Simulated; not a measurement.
# Al_i (8-fold void) (+3) in a 80-atom cell of Al2O3 (R-3c), part 2 of 2

Aim: the structure, spin and electronic states of Al_i (8-fold void) in Al2O3 (R-3c) with charge +3. The model is a cell of 80 host atoms with 1 Al put in.

Plane-wave PAW DFT, PBEsol; relaxation and single points of a defect supercell at fixed charge in a uniform background.

So far: The structure; Geometry, PBEsol.

## 3. Single point

Level of this step: plane-wave PAW DFT, PBEsol; single point of a charged defect supercell on the structure relaxed with PBEsol.

Defect states can disperse in a cell of this size, so the energy is taken again at a 2×2×2 shifted mesh, on the relaxed structure. This run also reports how far each state near the gap is spread.

The sampling is now a 2×2×2 shifted mesh.

Contents of qp3.point/input.yaml:

```yaml
crystal:
  checkpoint: "../qp3.relax.run"
  host: checkpoint
total_charge: 3
basis:
  ecutwfc: 420
  xc_grid: 2
hamiltonian:
  xc: pbesol
kpoints:
  mp_grid: { grid: [2, 2, 2], shift: [0.5, 0.5, 0.5] }
scf:
  occupations: { method: fermi_dirac, width: 0.01 }
  max_iter: 60
output:
  forces: true
  eigenvalues: true
  charged_corrections:
    epsilon: [3.3, 3.3, 3.26]
    static_epsilon: [9.72, 9.72, 11.81]
    defect_position: [0.494839, 0.495925, 0.009237]
  eigenstates: { localisation: true }
  populations: true
  band_densities: [{ bands: [v1, v1] }, { bands: [c1, c1] }]
  write_density: true
  write_potential: true
  volumetric_format: npy
  elf: true
checkpoint:
  read: "../qp3.relax.run"
  write: "../qp3.point.run"
  compress: false
  write_wavefunctions: false
  write_every: 100000
```

Command:

```console
dft run input.yaml --threads 4 --pin off --max-ram 6594MiB --backend cpu --events-out ev --progress --plain --runs-dir out
```

Numbers of over 12 decimals in the logs are rounded to 6 here.

Output:

```text
[...]
Warning: the atoms were moved onto the symmetric positions of the space group found under crystal.symmetry.tolerance 1.0e-5 (fractional; [...]
Warning: checkpoint.read: the run can stay near the saved state's solution: 58 site(s) moved relative to the saved geometry (max |Δs| = 5.136e-6 fractional); [...]
crystal.checkpoint: the structure is that of <dir>, a `relax` run, at its step 5: its result, under pbesol at a charge of 3 e; 81 atoms read, 0 with a starting moment; crystal.structure_sha256 for this input is
[...]
Crystal: 81 atoms, lattice volume = 684.980 Å³
Basis set: ecut = 420 eV, 13367 PW (Γ), exchange–correlation on 144×144×144 points (8 copies of the dense FFT grid, shifted against one another)
Bands: 273, of which v1, the nominal top of the filled ones, is band 192 counted from 1 (191 counted from 0)
Symmetry: 6 space group operations
[...]
k-points: 2 of 8
[...]
iter 1 solved again at ethr=3.90e-7 eV; its pass at ethr=3.10e-3 eV (dr2=1.50e-3 eV) is discarded
[...]
SCF iter   6: F=-44386.205226 eV  HF=-44386.205226 eV  |F-HF|=1.33e-9  |Δ(HF+E_count)|=   3.88e-8  Δρ=1.05e-6  dr2=5.59e-9  ethr=2.60e-11  ⟨swp⟩=6.0  Hψ=2972  notcnv=0
SCF 1 converged in 6 iterations: F = -44386.205226 eV  dr2 = 5.59e-9
[...]
SCF converged after 6 iterations
Free energy (F): -44386.205226 eV
[...]
Internal energy: -44386.205226 eV  (E = F + TS)
E sigma→0 (E₀):  -44386.205226 eV
Fermi energy:    10.821094 eV
[...]
--- Forces (eV/Å), atoms counted from 1 ---
  atom   1  Al     0.00009224     0.00121127     0.01133205
  atom   2  Al    -0.00090845     0.00371756    -0.01269063
  [... 7 atoms left out ...]
  atom  10  O     -0.03899643    -0.00645472    -0.01047104
  [... 1 atom left out ...]
  atom  12  Al    -0.00000000     0.00000000    -0.00937483
  [... 15 atoms left out ...]
  atom  28  O     -0.02508817     0.03054454     0.01047104
  [... 7 atoms left out ...]
  atom  36  O      0.01390827     0.03699926    -0.01047104
  [... 10 atoms left out ...]
  atom  47  O     -0.01390827    -0.03699926     0.01047104
  [... 11 atoms left out ...]
  atom  59  O      0.02508817    -0.03054454    -0.01047104
  [... 3 atoms left out ...]
  atom  63  Al     0.00000000     0.00000000     0.00937483
  [... 11 atoms left out ...]
  atom  75  O      0.03899643     0.00645472     0.01047104
  [... 5 atoms left out ...]
  atom  81  Al     0.00000000     0.00000000    -0.00000000
  max |Σ_I F_I| component: 3.58e-18 eV/Å
[...]
F Makov-Payne    = n/a  (the rows are of the electrons' constant alone; dft place-levels tells what screens the charge)
[...]
--- Band table (eV) ---
[...]
--- Löwdin populations: 81 sites ---
  site symbol       q [e]
     0     Al      1.7055
     1     Al      1.6995
  [... 7 atoms left out ...]
     9      O      6.7342
  [... 1 atom left out ...]
    11     Al      1.7285
  [... 15 atoms left out ...]
    27      O      6.7342
  [... 7 atoms left out ...]
    35      O      6.7342
  [... 10 atoms left out ...]
    46      O      6.7342
  [... 11 atoms left out ...]
    58      O      6.7342
  [... 3 atoms left out ...]
    62     Al      1.7285
  [... 11 atoms left out ...]
    74      O      6.7342
  [... 5 atoms left out ...]
    80     Al      1.7592
  spilling = 0.008050 (of n_electrons = 384.000000)
--- Band densities, each state counted as filled ---
  window                                       electrons  max residual (eV)  cut levels
  bands: [v1, v1]                               2.000000             2.9e-9           1
  bands: [c1, c1]                               2.000000             1.0e-4           0
```

Wall time 28 s (4 threads of Arm Neoverse V2, shared host); peak memory 2.2 GiB; 1.8 min of CPU time.

The column dr2 measures how far the density is from self-consistency, as an energy; F and HF (Harris–Foulkes) agree once it is small.

Under PBEsol at a 2×2×2 shifted mesh the largest force component on this structure is 0.04 eV/Å.

States next to the filling edge at the first k-point, on the run's own zero (eigenstates.tsv). The participation number counts the atoms that a state is spread over, of 81; bands count from 0.

```csv
spin,band,energy (eV),occupation,participation,largest share on,share
both,186,7.494,2.00,30.3,O29,0.09
both,187,7.500,2.00,33.6,O5,0.05
both,188,7.561,2.00,23.7,O38,0.11
both,189,7.561,2.00,23.7,O30,0.10
both,190,7.695,2.00,36.9,O30,0.05
both,191,7.695,2.00,36.9,O7,0.05
both,192,13.940,0.00,77.8,O10,0.02
both,193,15.403,0.00,77.2,O10,0.02
both,194,16.137,0.00,49.9,Al12,0.05
both,195,16.564,0.00,64.5,Al12,0.03
both,196,16.603,0.00,49.7,O36,0.05
```

Under PBEsol at the first k-point of a 2×2×2 shifted mesh, the highest filled state is spread over 37 of 81 atoms, and the lowest empty one, 6.24 eV above it, is spread over 78 of 81 atoms.

Löwdin populations of the atoms near the centre, and their excess over far atoms of the same element, which can also hold differences between inequivalent host sites (the log counts sites from 0):

```csv
atom,distance from the centre (Å),electrons,excess
Al81,0.08,1.759,0.054
O10,1.81,6.734,-0.034
O47,1.81,6.734,-0.034
O28,1.87,6.734,-0.034
O59,1.87,6.734,-0.034
O36,1.92,6.734,-0.034
O75,1.92,6.734,-0.034
Al12,2.32,1.728,0.024
```

Smooth density of the highest filled band in the ac plane at fractional y = 0.496, through the centre, with atoms of O and Al within 0.45 Å of it.

Ten steps, logarithmic in the rise over the least value, from '_' (0.000 Å⁻³) to '@' (0.060 Å⁻³), each cell a mean:
```
______::----::______________________..::..__________....__
::..__::==****==::__________________..--++==::______..::::
--::....::**####++::__________________::++**==..____..::--
----::..__::==**++--..__________________..====::______..::
..::::..______::--::________________________....__________
____..____________________________________________________
________..::::::..______....__________..::::..____________
::..____::==****==..____......________::==**==::____....::
--::..__..==%%@@%%++..____........____::==##%%**--..__..::
::::..____::++%%@@##--..____......______::++####++::____..
__....______..::==++==..__________________..::====::..____
______....________::::..____________....______..::....____
______..::--::______________________::----..______________
______..--****==::__________________::++####==::______....
::..____::**%%%%**::______......____..==%%@@@@++::____..::
::::..____::**##**==..______......____..==##%%**--..__..::
......______..--==--..________....______..--====--..______
________________....________________________......________
______________________________________..::..________..::..
--..______..::::..____________________::==++--..____::----
==--..____..--++++::__________________..==**##++--....::==
----::..____::++**++::__________________::==**##**--....::
..::....______..----::..__________________..::==++--..____
______....____________________________________..::::..____
```
Columns run along a (10.3 Å), rows up along c (10.3 Å). Atoms in or near the plane, at fractional coordinates: O at (0.30, 0.12), O at (0.27, 0.62), O at (0.22, 0.37), O at (0.21, 0.88), O at (0.79, 0.12), O at (0.77, 0.63), O at (0.73, 0.38), O at (0.70, 0.88), Al at (0.50, 0.00).

Smooth density of the lowest empty band in the ac plane at fractional y = 0.496, through the centre, with atoms of O and Al within 0.45 Å of it.

Ten steps, logarithmic in the rise over the least value, from '_' (0.03 × 1e-2 Å⁻³) to '@' (4.43 × 1e-2 Å⁻³), each cell a mean:
```
------....--::--++++****####++======::==++--==++++========
----::..::**##**--++**######**++====::##@@##--==++++======
------::..++%%@@**::++******++++++++--++@@@@**::++++==--::
::::::--::::++##**..--++++++==----====--==**++..==++++--::
::..::------::::::__::==++++==--::--==++==----::====++==--
::::::::::--------::::--====++==--------====++++++====----
::----::..__..::------::::::==++++==--__..::--==++==--::::
..::----....==++--::----::..::==++++==..++##**----==--::..
::::----::..**####--..::::::::--======--++%%@@##::::----::
----------::--####**....::--------======::++%%##==..------
============::--++==....------============::--==--..----==
============----::::::------========----------------======
====----..::::::--============------....::..::========++==
====--::..++**++::==========------::__--****--::--========
--------..++%%%%**::======----::::::....**##**--::--------
::::--==--::**%%##----++++==--::::::--::::++**==__::----::
::::--==++==--====::::==++++==--::::------::::..__..------
::----==++++++==--::::--====++====------------::::::::::::
::--==============++==--::::--==++==--......::------::....
..--==++==::::==----====--..::==++++==..--++++::::--::....
..::--++++--==##%%**--======--==++++++--==%%@@**::::::::::
------==++++--##@@@@++--==++++********++--**%%%%++..::----
--======++++==--##%%**::====++**####****++--==**==....----
====------==++==----::==++++==++****++========--::::::----
```
Columns run along a (10.3 Å), rows up along c (10.3 Å). Atoms in or near the plane, at fractional coordinates: O at (0.30, 0.12), O at (0.27, 0.62), O at (0.22, 0.37), O at (0.21, 0.88), O at (0.79, 0.12), O at (0.77, 0.63), O at (0.73, 0.38), O at (0.70, 0.88), Al at (0.50, 0.00).

Electrostatic potential energy in the ac plane at fractional y = 0.496, through the centre, with atoms of O and Al within 0.45 Å of it. With pseudopotentials it is smooth inside the atoms' cores, unlike the true potential.

Ten even steps from '0' (-30 eV) to '9' (14 eV), each cell a mean:
```
99998678877765675576688765689
99997114765567555572026755567
89998200465557777786102775556
89999731376556888898634887556
89999987788767889999988999877
89999998999988889999988999998
88899988999999888999888999998
76678734799999876789524799998
75557710169999865567500289999
86555750028999975556730059999
98655686338999997655786469999
99887788877899999877788878999
99998778865678999998678765689
99998314765556899996115755567
89999400375555799998200575556
89999841178655789999731487556
89999987689877789999987799877
89999998999998889999998999998
88899998899999888889988999998
76678975789999876678734799998
75557850048888876556610179999
86555772005755677655740028999
98655687314655556776786348999
99887788878756765688888878999
```
Columns run along a (10.3 Å; values clipped at the 3rd and 97th percentile), rows up along c (10.3 Å). Atoms in or near the plane, at fractional coordinates: O at (0.30, 0.12), O at (0.27, 0.62), O at (0.22, 0.37), O at (0.21, 0.88), O at (0.79, 0.12), O at (0.77, 0.63), O at (0.73, 0.38), O at (0.70, 0.88), Al at (0.50, 0.00).

From the caveats of place-levels on the PBEsol run of this state at a 2×2×2 shifted mesh, each cut to its opening words:

- charge +3: how wide its charge is, is not read beside other atoms or cores, and a band state would take no correction
- charge +3: its displacements don't fall off away from the defect: farther atoms stand 0.031 Å off the host's places

## 4. Summary of results

| Property | Result |
| --- | --- |
| charge | +3 |
| total moment | none, the run has no spin polarisation |
| energy gained in the first finished relaxation of this state as set up | 10.52 eV, from the start as set up |
| largest displacement from the places given at the start | 0.39 Å |
| neighbours of Al81 | O 1.87, O 1.87, O 1.87, O 1.87, O 1.87, O 1.87 Å |
| correction by place-levels, image charge and alignment (PBEsol) | 2.56 eV |
| highest filled state at the first k-point | spread over 37 of 81 atoms |
| lowest empty state at the first k-point | 6.24 eV above it, spread over 78 of 81 atoms |

What this shows: At charge +3 the cell relaxes by 10.52 eV from its start (a figure that depends in part on that start) in its first finished relaxation; after the last one (PBEsol) atoms stand up to 0.39 Å from the places given at the start; at the first k-point the highest filled state is spread over 37 of 81 atoms and the lowest empty one lies 6.24 eV above it. place-levels (PBEsol) holds charge +3 at 0 μB, and puts (+3/+2) at 5.85 eV (no change of the lowest state) above the valence top, with a gap of 6.03 eV. The energy fell by 10.525 eV from the randomly displaced start; against the sites as typed, Al12 ends farthest off, by 0.39 Å. What this leaves open: PBEsol makes the gap too small and tends to spread out bound carriers.

[Logs are printed without paths, hosts, clocks, repeated set-up lines and the standing remarks that a program may print on its own settings, such as how far it seeks lower states.]

[Hosts, paths, dates, database ids (printed as entryN), source tags and the programs' standing remarks are cut or masked in the printed files.]

[A defect's name tells the site on which it was built; relaxed atoms can leave that site.]

[For some hosts the program warned that the k-mesh of the response run may be too coarse for force constants and the static dielectric constant; such warnings are not shown here.]
